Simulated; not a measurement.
# ZnSe (Stilleite): band gap by G0W0 on HSE06

How far does one-shot GW move the HSE06 gap of ZnSe (Stilleite)?

Program: an electronic-structure code. Level of theory: HSE06, then G0W0 on it, plane waves, PAW. Results are calculated unless marked as measured.

**The experiments to reproduce.**

- Gap 2.695 ± 0.003 eV: excitonic gap from free-exciton PL, not corrected for exciton binding; photoluminescence; 300 K; bulk crystal (Bridgman-grown crystal, polished and etched) (“Alloy Disordering Effects on the Thermal Conductivity and Energy Gap Temperature Dependence of Cd1−xZnxSe Ternary Crystals Grown by the Bridgman Method”, 2023, pmc:10253836).

Report form: the programs' logs are mostly left out.

In doubt: masses and optical values from hybrid runs of this build are listed as unsure (step 3), which bears on the screening that GW takes from such a start.

## (1) The starting structure

Symmetry: F-43m, No. 216, cubic system. Conventional cell: a = 5.668 Å, b = 5.668 Å, c = 5.668 Å, α = 90.00°, β = 90.00°, γ = 90.00°. Zn has 4 Se at 2.45 Å nearest. Nearest to Se lie 4 Zn at 2.45 Å. Farther neighbours and most contacts between anions are not listed.

The cell and positions come from the Crystallography Open Database and are kept as given unless a step says otherwise.

## (2) The starting point: HSE06

HSE06 mixes in a quarter of exact exchange at short range. Exchange couples all pairs of k points, which makes a full band path dear, so levels are read on the mesh and at chosen points.

This step: DFT, HSE06, plane waves, PAW; PAW set soft_1.

File input.yaml:

```yaml
crystal:
  lattice:
    - [0.0, 2.8338, 2.8338]
    - [2.8338, 0.0, 2.8338]
    - [2.8338, 2.8338, 0.0]
  atoms:
    - { symbol: Zn, position: [0.0, 0.0, 0.0] }
    - { symbol: Se, position: [0.25, 0.25, 0.25] }
kpoints:
  mp_grid: { grid: [4, 4, 4] }
  band_path:
    path:
      - [0.0, 0.0, 0.0]
      - [-0.5, -0.5, 0.0]
      - [-0.375, -0.375, 0.25]
      - [-0.375, 0.0, 0.375]
      - [0.0, 0.0, 0.5]
      - [-0.5, -0.25, 0.25]
    npoints: 1
hamiltonian:
  xc: hse06
  pseudopotentials: { kind: paw, paw: { folder: soft_1 } }
scf:
  occupations: { method: fixed }
  n_extra_bands: 4
output:
  eigenvalues: true
  write_density: true
  write_potential: true
  elf: true
  volumetric_format: npy
```

Launch:

```
> dft run input.yaml --threads 3 --pin off --max-ram 92160MiB --backend cuda --events-out ev --progress --plain --runs-dir out --devices 1 --max-vram 13GiB
```

Elapsed: 18 s, on 1 × NVIDIA H100 80GB HBM3 (shared by 6 runs) with 3 threads of AMD EPYC 7R13 (Zen 3), shared host; peak memory 1 GiB; 13 s of CPU time.

Numbers from this step:

| Item | Value |
| --- | --- |
| gap | 2.434 eV |
| valence top at | Γ |
| conduction bottom at | Γ |
| least direct gap | 2.434 eV |
| exact-exchange fraction | 0.25 |

The gap is direct, at Γ.

Valence density in the ac plane of a cell with a along [110], b along [-110] and c along [001] of the cube at fractional y = 0.000, with atoms of Zn and Se within 0.2 Å of it. It is the smooth field of the valence electrons, not physical close to the nuclei.

Values in e/Å³, 8 rows by 16 columns, each cell a mean:
```
 9  1  0  1  1  0  1  5  9  1  0  1  1  0  1  5
 0  0  1 12 21  2  0  0  0  0  1 12 21  2  0  0
 0  0  1  7 12  1  0  0  0  0  1  7 12  1  0  0
 0  0  0  0  0  0  0  0  0  0  0  0  0  0  0  0
 0  0  0  0  0  0  0  0  0  0  0  0  0  0  0  0
 0  0  0  0  0  0  0  0  0  0  0  0  0  0  0  0
 0  0  0  0  0  0  0  0  0  0  0  0  0  0  0  0
16  1  0  0  0  0  1  9 16  1  0  0  0  0  1  9
```
Columns run along a (8.0 Å), rows up along c (5.7 Å), edges of the conventional cell, whose origin can differ from the input's. Atoms in or near the plane, at fractional coordinates: Zn at (0.50, 0.00), Zn at (0.00, 0.00), Se at (0.75, 0.75), Se at (0.25, 0.75).

ELF in the ac plane of a cell with a along [110], b along [-110] and c along [001] of the cube at fractional y = 0.000, with atoms of Zn and Se within 0.2 Å of it. It is the smooth field of the valence electrons, not physical close to the nuclei.

Ten even steps from '_' (0.00) to '@' (0.81), each cell a mean:
```
____::++%%@@%%##--..______::++%%@@%%##--..__
....==%%@@@@@@@@**::......==%%@@@@@@@@**::..
..--##@@%%==**@@@@==::..--##@@%%==**@@@@==::
..==%%@@++..--%%@@**::..==%%@@++..--%%@@**::
..--##%%##==++%%%%**....--##%%##==++%%%%**..
__::**%%@@%%%%%%##==____::**%%@@%%%%%%##==__
____--**%%@@%%##==..______--**%%@@%%##==..__
______::==**++--..__________::==**++--..____
________......________________......________
____________________________________________
..__________________....__________________..
......____________..........____________....
........________..............________......
__..................____..................__
____..::==++++--....______..::==++++--....__
```
Columns run along a (8.0 Å), rows up along c (5.7 Å), edges of the conventional cell, whose origin can differ from the input's. Atoms in or near the plane, at fractional coordinates: Zn at (0.50, 0.00), Zn at (0.00, 0.00), Se at (0.75, 0.75), Se at (0.25, 0.75).

## (3) The quasiparticle correction

G0W0 replaces the xc potential by the self-energy, built once from these orbitals. Only a window of levels is corrected, while the sums run over the empty bands that the input names. This step takes hard PAW files.

This step: G0W0 on HSE06, plane waves, PAW.

File input.yaml:

```yaml
crystal:
  lattice:
    - [0.0, 2.8338, 2.8338]
    - [2.8338, 0.0, 2.8338]
    - [2.8338, 2.8338, 0.0]
  atoms:
    - { symbol: Zn, position: [0.0, 0.0, 0.0] }
    - { symbol: Se, position: [0.25, 0.25, 0.25] }
kpoints:
  mp_grid: { grid: [8, 8, 8] }
hamiltonian:
  xc: hse06
  pseudopotentials: { kind: paw, source: dft }
scf:
  occupations: { method: fixed }
gw:
  n_empty_bands: 408
  ecut_chi: 250
  qp_bands: [v2, c2]
  qp_kpoints: band_edges
  screening: { model: contour_deformation }
```

Wall time 3.7 min (1 × NVIDIA H100 80GB HBM3 (shared by 6 runs) with 3 threads); peak memory 6.1 GiB; 6.4 min of CPU time.

Numbers from this step:

```yaml
bands_summed: 426
rpa_eps_infinity_on_this_mesh_eigenvalues: 5.234, 5.234, 5.234
plane_waves_in_the_screening_matrix: 411
q_points_in_the_mesh: 512
g0w0_gap_on_the_mesh: 2.910 eV
k_of_the_valence_top: 0, 0, 0
k_of_the_conduction_bottom: 0, 0, 0
starting_gap_on_the_mesh: 2.414 eV
z_at_the_valence_top: 0.8015
z_at_the_conduction_bottom: 0.8275
least_direct_g0w0_gap_on_the_computed_points: 2.910 eV
```

The gap on the mesh goes from 2.41 eV to 2.91 eV, a correction of +0.50 eV. Between the two edge states, bare exchange in place of the xc potential would open the gap by 5.85 eV, and correlation takes back 5.36 eV. The start differs from the 2.43 eV found before because mesh and files differ.

Limits: finite bands, cutoff and mesh; no spin-orbit coupling. v1 is the top filled band, c1 the lowest empty one. The levels before and after the correction (eV, zero at the valence-band top of each column):

```tsv
	conduction bottom	valence top
HSE06	2.41	0.00
G0W0	2.91	0.00
```

```tsv
	level	occupation	energy (eV)
HSE06	Γ v2-v1	2	0.000
HSE06	Γ c1	0	2.414
HSE06	Γ c2	0	6.952
G0W0	Γ v2-v1	2	0.000
G0W0	Γ c1	0	2.910
G0W0	Γ c2	0	7.541
```

Mean over the mesh in bins of 0.25 1/Å. The static inverse dielectric function, diagonal by length of q+G:

```tsv
length of q+G (Å⁻¹)	static inverse dielectric function, diagonal
0.26	0.216
0.53	0.274
0.77	0.339
1.00	0.400
1.24	0.468
1.50	0.538
1.76	0.605
2.01	0.665
2.50	0.757
2.75	0.792
3.01	0.823
3.25	0.849
3.51	0.873
3.76	0.894
4.00	0.911
4.25	0.926
4.50	0.937
4.75	0.947
5.00	0.955
5.25	0.962
5.50	0.967
5.75	0.972
6.25	0.979
6.50	0.982
6.75	0.984
7.00	0.986
7.25	0.988
7.50	0.990
7.75	0.991
7.99	0.992
```

The parts of the quasiparticle energy at the two band edges (eV; QP = start + Σx + Σc − Vxc):

```tsv
run	edge	start	Σx	Σc	Vxc	Z	QP
G0W0	valence top	7.50	-20.80	1.55	-18.68	0.80	6.94
G0W0	conduction bottom	9.92	-9.23	-3.80	-12.97	0.83	9.85
```

For a hybrid start, Vxc holds its share of exact exchange.

## (4) Summary of results

| Property | Result |
| --- | --- |
| HSE06 gap | 2.43 eV, direct |
| G0W0 gap on the mesh | 2.91 eV, from k = Γ to k = Γ |
| GW settings | 8×8×8 mesh, 408 empty bands, screening to 250 eV, hard PAW files |
| known limits | not at the basis limit; no spin-orbit coupling |

**Reading.** G0W0 changes the gap by +0.50 eV, from 2.41 eV to 2.91 eV on the mesh: the valence edge shifts by −0.56 eV and the conduction edge by −0.07 eV on the run's own scale. Z is 0.80 and 0.83 at the edges, as usual for well-defined quasiparticles. The GW step took 3.7 min, about 12 times the 18 s of the HSE06 step. Bands and cutoff are finite, so the gap is not at the basis limit. The miss can reach some tenths of an eV and take either sign; the mesh is an error of its own. Against experiment, by G0W0@HSE06: the direct gap of 2.91 eV lies +0.21 eV from the measured 2.695 ± 0.003 eV (exciton, 300 K, 2023). An exciton line or allowed optical edge lies below the quasiparticle gap by the binding energy; a forbidden edge can push the onset above it. The calculation has static nuclei and no excitons; a measured gap holds zero-point and thermal motion, which mostly lowers it. The many-body steps are scalar-relativistic: spin-orbit coupling is not in them.

[Paths, hosts, dates, memory and timing lines, banners, echoed tables and standing remarks are left out of the program output.]

[Logs are printed without paths, hosts, clocks, repeated set-up lines and the standing remarks that a program may print on its own settings, such as how far it seeks lower states.]

[Runs of the session that timed out or met a known fault of the program may be left out.]

[Cells called generated may have been cut or substituted from an entry of the Crystallography Open Database or the Materials Project.]

[Hosts, paths, dates, database ids (printed as entryN), source tags and the programs' standing remarks are cut or masked in the printed files.]
